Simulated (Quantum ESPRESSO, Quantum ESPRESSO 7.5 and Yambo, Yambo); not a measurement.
**Quasiparticle gap of Mg2Si (Fm-3m) in Yambo**

How does a plane-wave GW calculation on Mg2Si (Fm-3m) run from the first input to the gap?

Calculated with Quantum ESPRESSO 7.5 and Yambo 5.3.0; PBE and many-body steps on it, plane waves.

### 1. The starting structure

The structure is cubic, space group Fm-3m (No. 225). The conventional cell has a = 6.350 Å, b = 6.350 Å, c = 6.350 Å, α = 90.00°, β = 90.00°, γ = 90.00°. Mg has 4 Si at 2.75 Å nearest. Nearest to Si lie 8 Mg at 2.75 Å. Farther neighbours are not listed.

The cell and positions come from the Crystallography Open Database and are kept as given unless a step says otherwise.

### 2. Ground state

This step: Quantum ESPRESSO 7.5; DFT, PBE, plane waves, norm-conserving pseudopotentials.

The ground-state density comes first.

Input file pw.in:

```
&control
  calculation = 'scf'
  prefix = 'x'
  outdir = 'o'
  pseudo_dir = 'pseudo'
/
&system
  ibrav = 0
  nat = 3
  ntyp = 2
  ecutwfc = 76.0
  nbnd = 17
  force_symmorphic = .true.
/
&electrons
  conv_thr = 1e-10
  electron_maxstep = 80
  mixing_beta = 0.5
/
ATOMIC_SPECIES
  Mg 24.305 Mg.upf
  Si 28.085 Si.upf
CELL_PARAMETERS angstrom
  -0.0000000000 3.1750000000 3.1750000000
  3.1750000000 -0.0000000000 3.1750000000
  3.1750000000 3.1750000000 -0.0000000000
ATOMIC_POSITIONS crystal
  Mg 0.2500000000 0.2500000000 0.2500000000
  Mg 0.7500000000 0.7500000000 0.7500000000
  Si 0.0000000000 0.0000000000 0.0000000000
K_POINTS automatic
  6 6 6 0 0 0
```

Started as:

```console
$ OMP_NUM_THREADS=1 mpirun -n 8 pw.x -nk 8 -in pw.in > pw.out
```

What it wrote:

```text
Program PWSCF v.7.5 starts

     This program is part of the open-source Quantum ESPRESSO suite
     for quantum simulation of materials; please cite
         "P. Giannozzi et al., J. Phys.:Condens. Matter 21 395502 (2009);
         "P. Giannozzi et al., J. Phys.:Condens. Matter 29 465901 (2017);
         "P. Giannozzi et al., J. Chem. Phys. 152 154105 (2020);
     in publications or presentations arising from this work. More details at
     Message from routine setup:
     using ibrav=0 with symmetry is DISCOURAGED, use correct ibrav instead

     G-vector sticks info

     bravais-lattice index     =            0
     lattice parameter (alat)  =       8.4851  a.u.
     unit-cell volume          =     431.9742 (a.u.)^3
     number of atoms/cell      =            3
     number of atomic types    =            2
     number of electrons       =        24.00
     number of Kohn-Sham states=           17
     kinetic-energy cutoff     =      76.0000  Ry
     charge density cutoff     =     304.0000  Ry
     scf convergence threshold =      1.0E-10
     mixing beta               =       0.5000
     number of iterations used =            8  plain     mixing
     Exchange-correlation= PBE
                           (   1   4   3   4   0   0   0)

     celldm(1)=   8.485112  celldm(2)=   0.000000  celldm(3)=   0.000000
     celldm(4)=   0.000000  celldm(5)=   0.000000  celldm(6)=   0.000000

     crystal axes: (cart. coord. in units of alat)
               a(1) = (  -0.000000   0.707107   0.707107 )
               a(2) = (   0.707107  -0.000000   0.707107 )
               a(3) = (   0.707107   0.707107  -0.000000 )

     reciprocal axes: (cart. coord. in units 2 pi/alat)
               b(1) = ( -0.707107  0.707107  0.707107 )
               b(2) = (  0.707107 -0.707107  0.707107 )
               b(3) = (  0.707107  0.707107 -0.707107 )
     Pseudo is Norm-conserving, Zval = 10.0
     Generated using ONCVPSP code by D. R. Hamann
     Using radial grid of 1510 points,  4 beta functions with:
     Pseudo is Norm-conserving + core correction, Zval =  4.0
     Generated using ONCVPSP code by D. R. Hamann
     Using radial grid of 1510 points,  6 beta functions with:
     Mg               10.00    24.30500     Mg( 1.00)
     Si                4.00    28.08500     Si( 1.00)

     48 Sym. Ops., with inversion, found

   Cartesian axes

     site n.     atom                  positions (alat units)
         1        Mg     tau(   1) = (   0.3535534   0.3535534   0.3535534  )
         2        Mg     tau(   2) = (   1.0606602   1.0606602   1.0606602  )
         3        Si     tau(   3) = (   0.0000000   0.0000000   0.0000000  )

     number of k points=    16
                       cart. coord. in units 2pi/alat
        k(    1) = (   0.0000000   0.0000000   0.0000000), wk =   0.0092593
        k(    2) = (   0.1178511   0.1178511  -0.1178511), wk =   0.0740741
        k(    3) = (   0.2357023   0.2357023  -0.2357023), wk =   0.0740741
        k(    4) = (  -0.3535534  -0.3535534   0.3535534), wk =   0.0370370
        k(    5) = (   0.2357023   0.0000000  -0.0000000), wk =   0.0555556
        k(    6) = (   0.3535534   0.1178511  -0.1178511), wk =   0.2222222
        k(    7) = (  -0.2357023  -0.4714045   0.4714045), wk =   0.2222222
        k(    8) = (  -0.1178511  -0.3535534   0.3535534), wk =   0.2222222
        k(    9) = (   0.0000000  -0.2357023   0.2357023), wk =   0.1111111
        k(   10) = (   0.4714045   0.0000000  -0.0000000), wk =   0.0555556
     [... 4 further rows ...]
        k(   15) = (  -0.1178511  -0.3535534   0.5892557), wk =   0.2222222
        k(   16) = (  -0.7071068   0.2357023   0.0000000), wk =   0.1111111

     Dense  grid:    38781 G-vectors     FFT dimensions: (  48,  48,  48)

     Initial potential from superposition of free atoms

     starting charge      23.9978, renormalised to      24.0000
     Starting wfcs are   14 randomized atomic wfcs +    3 random wfcs

     per-process dynamical memory:    29.9 Mb

     Self-consistent Calculation

     iteration #  1     ecut=    76.00 Ry     beta= 0.50

     Threshold (ethr) on eigenvalues was too large:
     Diagonalizing with lowered threshold

     total energy              =    -246.05477523 Ry
     estimated scf accuracy    <       0.13675698 Ry

     iteration #  2     ecut=    76.00 Ry     beta= 0.50

     total energy              =    -246.07965744 Ry
     estimated scf accuracy    <       0.00522825 Ry

     iteration #  3     ecut=    76.00 Ry     beta= 0.50

     total energy              =    -246.07978461 Ry
     estimated scf accuracy    <       0.00130217 Ry

     iteration #  4     ecut=    76.00 Ry     beta= 0.50

     total energy              =    -246.07981346 Ry
     estimated scf accuracy    <       0.00002042 Ry

     iteration #  5     ecut=    76.00 Ry     beta= 0.50

     total energy              =    -246.07981792 Ry
     estimated scf accuracy    <       0.00000041 Ry

     iteration #  6     ecut=    76.00 Ry     beta= 0.50

     total energy              =    -246.07981797 Ry
     estimated scf accuracy    <       0.00000013 Ry

     iteration #  7     ecut=    76.00 Ry     beta= 0.50

     total energy              =    -246.07981801 Ry
     estimated scf accuracy    <          6.7E-09 Ry

     iteration #  8     ecut=    76.00 Ry     beta= 0.50

     total energy              =    -246.07981801 Ry
     estimated scf accuracy    <          1.9E-10 Ry

     iteration #  9     ecut=    76.00 Ry     beta= 0.50

     total energy              =    -246.07981801 Ry
     estimated scf accuracy    <          2.6E-10 Ry

     iteration # 10     ecut=    76.00 Ry     beta= 0.50

     End of self-consistent calculation

          k = 0.0000 0.0000 0.0000 (  4909 PWs)   bands (ev):

   -70.1138 -70.1107 -36.8900 -36.8900 -36.8900 -36.8756 -36.8756 -36.8756
    -3.2564   5.8639   5.8639   5.8639   7.7251   8.4277   8.4277   8.4277
    12.3402

          k = 0.1179 0.1179-0.1179 (  4834 PWs)   bands (ev):

   -70.1136 -70.1109 -36.8890 -36.8888 -36.8888 -36.8765 -36.8764 -36.8764
    -3.0084   4.1571   5.6161   5.6161   7.7811   8.8332   8.8332   9.6747
    10.7714

          k = 0.2357 0.2357-0.2357 (  4813 PWs)   bands (ev):

   -70.1130 -70.1115 -36.8865 -36.8863 -36.8863 -36.8789 -36.8789 -36.8789
    -2.3475   2.1103   5.2837   5.2837   7.2990   8.6822   8.6822  11.0727
    11.6509

          k =-0.3536-0.3536 0.3536 (  4850 PWs)   bands (ev):

     [... further k-points ...]

     highest occupied, lowest unoccupied level (ev):     5.8639    6.0666

!    total energy              =    -246.07981801 Ry
     estimated scf accuracy    <          4.3E-12 Ry

     The total energy is the sum of the following terms:
     one-electron contribution =    -192.31397284 Ry
     hartree contribution      =      92.43670467 Ry
     xc contribution           =     -34.81811874 Ry
     ewald contribution        =    -111.38443110 Ry

     convergence has been achieved in  10 iterations

     XML data file, charge density, pseudopotentials, collected wavefunctions

=------------------------------------------------------------------------------=
   JOB DONE.
=------------------------------------------------------------------------------=
```

Elapsed: 3.4 s, on 8 MPI ranks of Arm Neoverse V2, shared host; peak memory 0.53 GiB.

This step gave:

* total energy: -3348.0865 eV
* gap: 0.2028 eV
* k of the valence top: 0, 0, 0
* k of the conduction bottom: 0, -0.5, -0.5
* least direct gap: 1.861 eV

The gap is indirect, with the least direct gap 1.66 eV higher.

### 3. Bands along the symmetry lines

Levels along a band path, at the cheap level, show where the edges lie and whether the meshes to come will hold them.

Input file pw.in:

```
&control
  calculation = 'bands'
  prefix = 'x'
  outdir = 'o'
  pseudo_dir = 'pseudo'
/
&system
  ibrav = 0
  nat = 3
  ntyp = 2
  ecutwfc = 76.0
  nbnd = 18
  force_symmorphic = .true.
/
&electrons
  conv_thr = 1e-9
  electron_maxstep = 80
  diago_full_acc = .true.
  diago_thr_init = 5e-6
/
ATOMIC_SPECIES
  Mg 24.305 Mg.upf
  Si 28.085 Si.upf
CELL_PARAMETERS angstrom
  -0.0000000000 3.1750000000 3.1750000000
  3.1750000000 -0.0000000000 3.1750000000
  3.1750000000 3.1750000000 -0.0000000000
ATOMIC_POSITIONS crystal
  Mg 0.2500000000 0.2500000000 0.2500000000
  Mg 0.7500000000 0.7500000000 0.7500000000
  Si 0.0000000000 0.0000000000 0.0000000000
K_POINTS crystal
  50
  0.00000000 0.00000000 0.00000000 1
  0.06250000 0.00000000 0.06250000 1
  0.12500000 0.00000000 0.12500000 1
  0.18750000 0.00000000 0.18750000 1
  0.25000000 0.00000000 0.25000000 1
  0.31250000 0.00000000 0.31250000 1
  0.37500000 0.00000000 0.37500000 1
  0.43750000 0.00000000 0.43750000 1
  0.50000000 0.00000000 0.50000000 1
  0.51562500 0.03125000 0.51562500 1
  0.53125000 0.06250000 0.53125000 1
  0.54687500 0.09375000 0.54687500 1
  0.56250000 0.12500000 0.56250000 1
  0.57812500 0.15625000 0.57812500 1
  0.59375000 0.18750000 0.59375000 1
  0.60937500 0.21875000 0.60937500 1
  0.62500000 0.25000000 0.62500000 1
  0.37500000 0.37500000 0.75000000 1
  0.32812500 0.32812500 0.65625000 1
  0.28125000 0.28125000 0.56250000 1
  0.23437500 0.23437500 0.46875000 1
  0.18750000 0.18750000 0.37500000 1
  0.14062500 0.14062500 0.28125000 1
  0.09375000 0.09375000 0.18750000 1
  0.04687500 0.04687500 0.09375000 1
  0.00000000 0.00000000 0.00000000 1
  0.06250000 0.06250000 0.06250000 1
  0.12500000 0.12500000 0.12500000 1
  0.18750000 0.18750000 0.18750000 1
  0.25000000 0.25000000 0.25000000 1
  0.31250000 0.31250000 0.31250000 1
  0.37500000 0.37500000 0.37500000 1
  0.43750000 0.43750000 0.43750000 1
  0.50000000 0.50000000 0.50000000 1
  0.50000000 0.46875000 0.53125000 1
  0.50000000 0.43750000 0.56250000 1
  0.50000000 0.40625000 0.59375000 1
  0.50000000 0.37500000 0.62500000 1
  0.50000000 0.34375000 0.65625000 1
  0.50000000 0.31250000 0.68750000 1
  0.50000000 0.28125000 0.71875000 1
  0.50000000 0.25000000 0.75000000 1
  0.50000000 0.21875000 0.71875000 1
  0.50000000 0.18750000 0.68750000 1
  0.50000000 0.15625000 0.65625000 1
  0.50000000 0.12500000 0.62500000 1
  0.50000000 0.09375000 0.59375000 1
  0.50000000 0.06250000 0.56250000 1
  0.50000000 0.03125000 0.53125000 1
  0.50000000 0.00000000 0.50000000 1
```

What it wrote:

```text
[banner, memory and clock lines left out]
Program PWSCF v.7.5 starts

     Atomic positions and unit cell read from directory:
     o/x.save/

     Message from routine setup:
     using ibrav=0 with symmetry is DISCOURAGED, use correct ibrav instead

     G-vector sticks info

     bravais-lattice index     =            0
     lattice parameter (alat)  =       8.4851  a.u.
     unit-cell volume          =     431.9742 (a.u.)^3
     number of atoms/cell      =            3
     number of atomic types    =            2
     number of electrons       =        24.00
     number of Kohn-Sham states=           18
     kinetic-energy cutoff     =      76.0000  Ry
     charge density cutoff     =     304.0000  Ry
     Exchange-correlation= PBE
                           (   1   4   3   4   0   0   0)

     celldm(1)=   8.485112  celldm(2)=   0.000000  celldm(3)=   0.000000
     celldm(4)=   0.000000  celldm(5)=   0.000000  celldm(6)=   0.000000

     crystal axes: (cart. coord. in units of alat)
               a(1) = (  -0.000000   0.707107   0.707107 )
               a(2) = (   0.707107  -0.000000   0.707107 )
               a(3) = (   0.707107   0.707107  -0.000000 )

     reciprocal axes: (cart. coord. in units 2 pi/alat)
               b(1) = ( -0.707107  0.707107  0.707107 )
               b(2) = (  0.707107 -0.707107  0.707107 )
               b(3) = (  0.707107  0.707107 -0.707107 )
     Pseudo is Norm-conserving, Zval = 10.0
     Generated using ONCVPSP code by D. R. Hamann
     Using radial grid of 1510 points,  4 beta functions with:
     Pseudo is Norm-conserving + core correction, Zval =  4.0
     Generated using ONCVPSP code by D. R. Hamann
     Using radial grid of 1510 points,  6 beta functions with:
     Mg               10.00    24.30500     Mg( 1.00)
     Si                4.00    28.08500     Si( 1.00)

     48 Sym. Ops., with inversion, found

   Cartesian axes

     site n.     atom                  positions (alat units)
         1        Mg     tau(   1) = (   0.3535534   0.3535534   0.3535534  )
         2        Mg     tau(   2) = (   1.0606602   1.0606602   1.0606602  )
         3        Si     tau(   3) = (   0.0000000   0.0000000   0.0000000  )

     number of k points=    50
                       cart. coord. in units 2pi/alat
        k(    1) = (   0.0000000   0.0000000   0.0000000), wk =   0.0400000
        k(    2) = (   0.0000000   0.0883883   0.0000000), wk =   0.0400000
        k(    3) = (   0.0000000   0.1767767   0.0000000), wk =   0.0400000
[...]
[... 38 further rows ...]
        k(   49) = (   0.0441942   0.7071068   0.0000000), wk =   0.0400000
        k(   50) = (   0.0000000   0.7071068   0.0000000), wk =   0.0400000

     Dense  grid:    38781 G-vectors     FFT dimensions: (  48,  48,  48)

     The potential is recalculated from file :
     o/x.save/charge-density

     Starting wfcs are   14 randomized atomic wfcs +    4 random wfcs

     Band Structure Calculation

     End of band structure calculation

          k = 0.0000 0.0000 0.0000 (  4909 PWs)   bands (ev):

   -70.1138 -70.1107 -36.8900 -36.8900 -36.8900 -36.8756 -36.8756 -36.8756
    -3.2564   5.8639   5.8639   5.8639   7.7251   8.4277   8.4277   8.4277
    11.5363  11.5363

          k = 0.0000 0.0884 0.0000 (  4865 PWs)   bands (ev):

   -70.1138 -70.1108 -36.8900 -36.8900 -36.8890 -36.8761 -36.8755 -36.8755
[...]
10.9482  11.5931

          k = 0.0000 0.1768 0.0000 (  4841 PWs)   bands (ev):

[...]
10.1448  11.7634

          k =-0.0000 0.2652 0.0000 (  4837 PWs)   bands (ev):

[...]
k = 0.0000 0.4419-0.0000 (  4829 PWs)   bands (ev):

[...]
k =-0.0000 0.5303 0.0000 (  4840 PWs)   bands (ev):

[...]
k = 0.0000 0.6187-0.0000 (  4828 PWs)   bands (ev):

[...]
k = 0.4640 0.4640-0.0000 (  4826 PWs)   bands (ev):

[...]
k = 0.3315 0.3315-0.0000 (  4828 PWs)   bands (ev):

[...]
k = 0.3094 0.7071-0.0000 (  4838 PWs)   bands (ev):

[...]
k = 0.2210 0.7071-0.0000 (  4836 PWs)   bands (ev):

[...]
k = 0.1768 0.7071-0.0000 (  4840 PWs)   bands (ev):

[...]
k = 0.0442 0.7071 0.0000 (  4834 PWs)   bands (ev):

[...]
13.8208  14.2762

          k = 0.0000 0.7071 0.0000 (  4824 PWs)   bands (ev):

   -70.1128 -70.1118 -36.8937 -36.8915 -36.8915 -36.8738 -36.8738 -36.8723
    -1.2661   1.4251   3.9164   3.9164   6.0666   6.2711  13.8012  13.8012
    14.2737  14.2737

     XML data file, pseudopotentials, collected wavefunctions
```

Run time: 3 s. Hardware: 8 MPI ranks; peak memory 0.47 GiB.

This step gave:

```yaml
gap: 0.2027 eV
k_of_the_valence_top: 0, 0, 0
k_of_the_conduction_bottom: 0.5, 0, 0.5
least_direct_gap: 1.861 eV
```

The gap is 0.203 eV, as in the run before at this level.

The electronic bands at the labelled points (eV, zero at the top of the highest filled band):

| point | band 9 | band 10 | band 11 | band 12 | band 13 | band 14 | band 15 | band 16 |
| --- | --- | --- | --- | --- | --- | --- | --- | --- |
| Γ | -9.12 | 0.00 | 0.00 | 0.00 | 1.86 | 2.56 | 2.56 | 2.56 |
| halfway | -8.39 | -2.42 | -1.26 | -1.26 | 1.22 | 1.79 | 4.80 | 4.80 |
| X | -7.13 | -4.44 | -1.95 | -1.95 | 0.20 | 0.41 | 7.94 | 7.94 |
| halfway | -7.12 | -4.33 | -2.60 | -1.87 | 0.39 | 1.26 | 7.04 | 7.29 |
| U | -7.15 | -4.01 | -3.44 | -1.63 | 0.70 | 2.98 | 5.86 | 6.08 |
| jump to K | -7.15 | -4.01 | -3.44 | -1.63 | 0.70 | 2.98 | 5.86 | 6.08 |
| halfway | -8.32 | -2.90 | -1.97 | -0.39 | 2.37 | 3.38 | 3.46 | 3.79 |
| Γ | -9.12 | 0.00 | 0.00 | 0.00 | 1.86 | 2.56 | 2.56 | 2.56 |
| halfway | -8.58 | -2.79 | -0.43 | -0.43 | 1.65 | 3.02 | 3.02 | 4.82 |
| L | -7.69 | -4.76 | -0.70 | -0.70 | 1.25 | 2.55 | 2.55 | 5.01 |
| halfway | -7.43 | -4.38 | -2.49 | -1.47 | 2.16 | 2.40 | 4.51 | 5.07 |
| W | -7.08 | -3.60 | -3.60 | -2.66 | 2.67 | 3.57 | 3.57 | 3.90 |
| halfway | -7.11 | -4.23 | -2.66 | -2.37 | 1.17 | 1.50 | 5.87 | 6.01 |
| X | -7.13 | -4.44 | -1.95 | -1.95 | 0.20 | 0.41 | 7.94 | 7.94 |

The electronic bands as a text plot (rows in eV, shown from -8.0 to 3.9 only):

```
    3.7 |                     +++++++                +   ++
    3.2 |  ++             +     +++      ++++       +   ++ +
    2.7 |+++++           +       ++++++++++  +++++++   + ++++
    2.2 | +++                 +++  +++  +++         +++++   +
    1.7 |+   +++        +   ++        ++   ++++   +++        +
    1.2 |     ++++     +   +                   +++           ++
    0.7 |       +++++ +  ++                                   +++
    0.2 |*         ++++++            ****                       +
   -0.3 | ***                   ******  *****
   -0.8 |  ***              ****   **        ********
   -1.3 |     **           *     ****    **         ***
   -1.8 |    *  ***********     *          *         * *        *
   -2.3 |     **      *          **                   * **   ***
   -2.8 |              **     ***           *          *  ****
   -3.3 |       **       ** ****                        ** **
   -3.8 |         *       ****               **         *****
   -4.3 |          *******                     *      **     ****
   -4.8 |                                       ******
   -5.3 |
   -5.8 |
   -6.3 |
   -6.8 |
   -7.3 |          *********                          ***********
   -7.8 |         *         ****                ******
         Γ           X  U|K            Γ         L        W     X
```

[end of part 1 of 3]

[Paths, hosts, dates, memory and timing lines, banners, echoed tables and standing remarks are left out of the program output.]

[Logs are printed without paths, hosts, clocks, repeated set-up lines and the standing remarks that a program may print on its own settings, such as how far it seeks lower states.]

[Runs of the session that timed out or met a known fault of the program may be left out.]

[Hosts, paths, dates, database ids (printed as entryN), source tags and the programs' standing remarks are cut or masked in the printed files.]
